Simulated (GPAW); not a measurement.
# A resonance of the Cu K edge of Cu2Se (Berzelianite, F-43m) against bond length

The cell was scaled uniformly, with the atoms at fixed fractional places, and the Cu K spectrum of atom 2 (4 Cu at 2.53 Å and 6 Se at 2.92 Å (10-fold, site symmetry -43m) at V × 1) was computed each time (GPAW, PBE, excited-electron core hole (neutral cell), 12-atom cell with 5.8 Å between holes, 5×5×5 k points, dipole transitions, Gaussian full width 1.55 eV up to 4 eV, rising linearly to 3.5 eV at 25 eV). One of the maxima over 12 eV that can be followed through the series is drawn at random; its energy counts from each run's own zero, the lowest empty level, and is refined by a parabola through three grid points.

| volume | nearest distance R (Å) | maximum (eV) |
| --- | --- | --- |
| V × 0.94 | 2.477 | 18.38 |
| V × 0.97 | 2.503 | 18.25 |
| V × 1 | 2.529 | ? |
| V × 1.09 | 2.602 | 17.14 |

The database entry behind the starting cell is an old determination (1945), so it need not match the best structure at ambient conditions.

A scattering resonance should follow E = a + b/R². Fit this to the given rows and predict the maximum at V × 1.

With x = 1/R²: 0.16299, 0.15962 and 0.14770 Å⁻², mean 0.15677; the mean of E is 17.923 eV. Σ(x − x̄)(E − Ē) = 0.01088 and Σ(x − x̄)² = 0.0001291, so b = 84.3 eV Å² and a = 17.923 − 84.3 × 0.15677 = 4.71 eV. The line passes the given rows within 0.09 eV. At R = 2.529 Å, x = 0.15635 and E = 17.89 eV. The run gives 17.94 eV: the interpolation misses by -0.05 eV, against a total move of 1.24 eV over the series. The offset a shouldn't be read as the rule's energy origin: the zero itself moves with volume. Over so small a range of R any smooth trend fits this form. The script folds with a Gaussian, whereas the core hole's own line is a Lorentzian, so the onset is too steep and the first peak too high. The unit cell's mesh shows no gap over 0.35 eV. That is right for a metallic compound; for a small-gap or correlated insulator it would be the fault of the functional or of the assumed magnetic order, and the hole would be screened too well.

Measured cost of this study's runs, whether or not they are used above (GPAW, PBE, Cu2Se, cutoff 430 eV), all on 4 MPI ranks of AMD EPYC 9R14 (Zen 4), shared host:

| run | atoms | k-mesh | spectrum's k-mesh | empty bands | core hole | wall time |
| --- | --- | --- | --- | --- | --- | --- |
| SCF | 3 | 7×7×7 | – | – | – | 6.1 s |
| core-level spectrum | 12 | 4×4×4 | 5×5×5 | 121 | XCH | 34 s |
| core-level spectrum | 12 | 5×5×5 | 5×5×5 | 114 | XCH | 32 s |
| core-level spectrum | 12 | 4×4×4 | 5×5×5 | 118 | XCH | 32 s |
| core-level spectrum | 12 | 4×4×4 | 5×5×5 | 132 | XCH | 37 s |

[Hosts, paths, dates, database ids (printed as entryN), source tags and the programs' standing remarks are cut or masked in the printed files.]

[Lists of maxima count a maximum above −3 eV only where it reaches 4 % of the highest in the window and stands out from its surroundings by 2 % of it (1.5 % where it reaches 55 %); shoulders and weaker maxima are passed over, and of the rest the first, up to two pre-edge ones and the few strongest are named.]
